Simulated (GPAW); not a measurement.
# Optical response of Te2Pt (Moncheite), part 2 of 2

Aim: the dielectric function of Te2Pt (Moncheite), and the optical constants that follow from it. The cell comes from an older database entry, whose edges can differ from later determinations, mostly by under a per cent.

GPAW 26.7.0; DFT, PBE, plane-wave PAW (GPAW data sets), scalar-relativistic, RPA, optical limit.

So far. Step 2 (Ground state): There are states at the Fermi level within the smearing, so the occupations stay smeared and the carriers get a Drude term.

The database entry behind the starting cell differs from later determinations by our own check (about 0.4 % short, ideal inner coordinate), so it need not match the best structure at ambient conditions.

## Step 4: Dielectric function, RPA (continued)

Values under 1 per cm are given as 1; sum at mesh points, not converged in k. Table of absorption coefficient by photon energy:

| photon energy (eV) | E ∥ x (1/cm) | E ∥ z (1/cm) |
| --- | --- | --- |
| 0.492 | 3.1e5 | 3.4e5 |
| 1.010 | 4.3e5 | 3.3e5 |
| 1.486 | 5.6e5 | 3.7e5 |
| 1.985 | 7.9e5 | 5.6e5 |
| 2.508 | 8.9e5 | 8.2e5 |
| 3.018 | 9.0e5 | 8.8e5 |
| 3.510 | 8.3e5 | 8.6e5 |
| 3.980 | 8.0e5 | 8.0e5 |
| 4.516 | 8.8e5 | 8.9e5 |
| 4.981 | 9.4e5 | 9.9e5 |
| 5.515 | 1.0e6 | 1.0e6 |
| 6.021 | 1.1e6 | 1.0e6 |
| 6.494 | 1.3e6 | 1.1e6 |
| 6.985 | 1.4e6 | 1.0e6 |
| 7.496 | 1.5e6 | 9.3e5 |
| 8.026 | 1.4e6 | 9.5e5 |
| 8.516 | 1.3e6 | 1.1e6 |
| 9.023 | 1.3e6 | 1.1e6 |
| 9.483 | 1.3e6 | 1.3e6 |
| 10.026 | 1.5e6 | 1.4e6 |
| 10.519 | 1.5e6 | 1.4e6 |
| 11.029 | 1.6e6 | 1.4e6 |
| 11.479 | 1.6e6 | 1.4e6 |
| 12.023 | 1.5e6 | 1.4e6 |
| 12.504 | 1.5e6 | 1.4e6 |
| 13.000 | 1.4e6 | 1.3e6 |
| 13.512 | 1.4e6 | 1.3e6 |

Sum at mesh points, not converged in k. Loss function −Im 1/ε at q → 0 against energy loss; read off at these points:

| energy loss (eV) | E ∥ x | E ∥ z |
| --- | --- | --- |
| 0.5 | 0.0170 | 0.0130 |
| 1.0 | 0.0278 | 0.0504 |
| 1.5 | 0.0311 | 0.0501 |
| 2.0 | 0.0382 | 0.0468 |
| 2.5 | 0.0522 | 0.0542 |
| 3.0 | 0.0743 | 0.0749 |
| 3.5 | 0.117 | 0.107 |
| 4.0 | 0.143 | 0.160 |
| 4.5 | 0.143 | 0.144 |
| 5.0 | 0.157 | 0.154 |
| 5.5 | 0.156 | 0.190 |
| 6.0 | 0.148 | 0.207 |
| 6.5 | 0.155 | 0.229 |
| 7.0 | 0.159 | 0.301 |
| 7.5 | 0.165 | 0.368 |
| 8.0 | 0.220 | 0.343 |
| 8.5 | 0.282 | 0.327 |
| 9.0 | 0.323 | 0.325 |
| 9.5 | 0.330 | 0.289 |
| 10.0 | 0.302 | 0.330 |
| 10.5 | 0.314 | 0.367 |
| 11.0 | 0.331 | 0.383 |
| 11.5 | 0.363 | 0.413 |
| 12.0 | 0.414 | 0.455 |
| 12.5 | 0.476 | 0.543 |
| 13.0 | 0.539 | 0.599 |
| 13.5 | 0.619 | 0.661 |

Sum at mesh points, not converged in k. The reflectivity at normal incidence by photon energy; read off at these points:

| photon energy (eV) | E ∥ x (%) | E ∥ z (%) |
| --- | --- | --- |
| 0.500 | 76.7 | 82.5 |
| 0.750 | 64.4 | 64.5 |
| 1.000 | 62.9 | 54.6 |
| 1.250 | 58.2 | 47.9 |
| 1.500 | 59.1 | 46.8 |
| 1.750 | 61.2 | 48.2 |
| 2.000 | 61.5 | 50.2 |
| 2.250 | 61.8 | 54.0 |
| 2.318 | 62.1 | 55.0 |
| 2.500 | 60.2 | 55.1 |
| 2.750 | 60.9 | 56.7 |
| 3.000 | 57.7 | 54.6 |
| 3.250 | 52.2 | 51.1 |
| 3.500 | 48.0 | 49.0 |
| 3.750 | 41.8 | 46.8 |
| 4.000 | 38.8 | 40.6 |
| 4.250 | 38.1 | 35.2 |
| 4.500 | 37.5 | 38.0 |
| 4.750 | 38.2 | 39.7 |
| 5.000 | 36.4 | 40.0 |
| 5.250 | 35.2 | 39.2 |
| 5.500 | 36.4 | 38.8 |
| 5.750 | 35.4 | 36.0 |
| 6.000 | 36.0 | 35.5 |
| 6.250 | 40.5 | 36.1 |
| 6.500 | 39.8 | 36.2 |
| 6.750 | 40.9 | 36.7 |
| 7.000 | 41.5 | 33.7 |
| 7.250 | 44.1 | 28.8 |
| 7.500 | 46.1 | 25.5 |
| 7.670 | 47.0 | 24.0 |
| 7.750 | 46.9 | 23.3 |
| 8.000 | 43.9 | 21.9 |
| 8.250 | 41.8 | 23.2 |
| 8.500 | 38.4 | 23.4 |
| 8.750 | 35.3 | 22.6 |
| 9.000 | 32.5 | 22.9 |
| 9.250 | 32.7 | 23.9 |
| 9.500 | 31.6 | 27.7 |
| 9.750 | 30.4 | 28.4 |
| 10.000 | 33.0 | 29.4 |
| 10.250 | 35.2 | 28.1 |
| 10.500 | 35.6 | 28.1 |
| 10.750 | 36.5 | 27.8 |
| 11.000 | 37.1 | 28.5 |
| 11.250 | 38.4 | 29.5 |
| 11.500 | 38.7 | 30.5 |
| 11.750 | 38.1 | 29.8 |
| 12.000 | 38.0 | 30.7 |
| 12.102 | 37.9 | 31.2 |
| 12.250 | 37.8 | 30.6 |
| 12.500 | 37.0 | 29.4 |
| 12.750 | 36.1 | 27.7 |
| 13.000 | 35.3 | 27.0 |
| 13.250 | 34.8 | 26.9 |
| 13.500 | 33.4 | 26.1 |
| 13.750 | 32.1 | 25.6 |

Sum at mesh points, not converged in k. The Im ε, E ∥ x by photon energy; read off at these points:

| photon energy (eV) | without local fields | with local fields |
| --- | --- | --- |
| 0.50 | 40.8 | 40.4 |
| 1.00 | 37.3 | 36.0 |
| 1.50 | 33.5 | 31.6 |
| 1.59 | 33.9 | 32.0 |
| 2.00 | 26.2 | 25.0 |
| 2.50 | 16.7 | 16.2 |
| 3.00 | 10.2 | 10.0 |
| 3.50 | 7.42 | 7.26 |
| 4.00 | 7.07 | 6.89 |
| 4.50 | 7.14 | 6.96 |
| 5.00 | 6.49 | 6.34 |
| 5.50 | 6.55 | 6.36 |
| 6.00 | 7.01 | 6.77 |
| 6.50 | 6.41 | 6.17 |
| 7.00 | 6.12 | 5.70 |
| 7.50 | 4.86 | 4.59 |
| 8.00 | 3.59 | 3.24 |
| 8.50 | 3.17 | 2.80 |
| 9.00 | 3.24 | 2.79 |
| 9.50 | 3.26 | 2.77 |
| 10.00 | 3.48 | 3.00 |
| 10.50 | 2.99 | 2.66 |
| 11.00 | 2.59 | 2.36 |
| 11.50 | 2.15 | 1.96 |
| 12.00 | 1.93 | 1.70 |
| 12.50 | 1.74 | 1.48 |
| 13.00 | 1.58 | 1.36 |
| 13.50 | 1.35 | 1.23 |

At chosen wavelengths:

| wavelength (nm) | n x | k x | R (%) x | 1/α x | n z | k z | R (%) z | 1/α z |
| --- | --- | --- | --- | --- | --- | --- | --- | --- |
| 1550 | 4.53 | 4.445 | 64.0 | 28 nm | 2.99 | 3.980 | 62.3 | 31 nm |
| 1064 | 4.01 | 3.855 | 59.9 | 22 nm | 3.15 | 2.846 | 50.2 | 30 nm |
| 800 | 4.17 | 3.836 | 59.8 | 17 nm | 3.59 | 2.466 | 47.1 | 26 nm |
| 532 | 2.54 | 3.772 | 62.0 | 11 nm | 3.20 | 3.300 | 55.1 | 13 nm |
| 450 | 1.95 | 3.354 | 60.9 | 11 nm | 2.36 | 3.244 | 56.7 | 11 nm |
| 405 | 1.65 | 2.854 | 56.5 | 11 nm | 1.91 | 2.820 | 53.5 | 11 nm |
| 248 | 1.72 | 1.847 | 36.4 | 11 nm | 1.57 | 1.964 | 40.0 | 10 nm |

In reflection the computed colour is light grey: x = 0.309, y = 0.329, luminous reflectivity 57 %.

## Step 5: Outcome

**Reading.** At this level (PBE, RPA) Te2Pt is a metal. The mesh is too coarse to trust the carriers' weight, the reflectivity or the colour to better than tens of per cent. In reflection the computed colour is light grey: x = 0.309, y = 0.329, luminous reflectivity 57 %. The carriers' damping of 0.05 eV is typed, not computed; it shapes the response at the lowest energies. Spin-orbit coupling is left out although heavy atoms are present. In this version of GPAW the matrix elements of the optical limit are incomplete, which can lower ε − 1 by up to a tenth where first-row anions or d states rule, and shift it by more in d metals. GPAW's carrier term has the form −ωp²/(ω + i·rate)², which damps like twice the rate and fails at low energy, so the curves leave the lowest energies out. The sum runs over mesh points 0.13 Å⁻¹ apart with no interpolation, so peaks are partly noise of the mesh, and the Drude plasma energy, a sum over the Fermi surface, isn't converged.

Run times and hardware (GPAW, PBE, Te2Pt, 3 atoms, cutoff 500 eV), all on 1 thread of Arm Neoverse V1, shared host:

| run | k-mesh | local-field cutoff | wall time |
| --- | --- | --- | --- |
| SCF | 9×9×5 | – | 34 s |
| states at fixed density | 15×15×9 | – | 9.9 min |
| dielectric function | 15×15×9 | 50 eV | 90 s |

Each time is that of one step. Some steps read the files of earlier runs, which need not all be listed here.

[Hosts, paths, dates, database ids (printed as entryN), source tags and the programs' standing remarks are cut or masked in the printed files.]
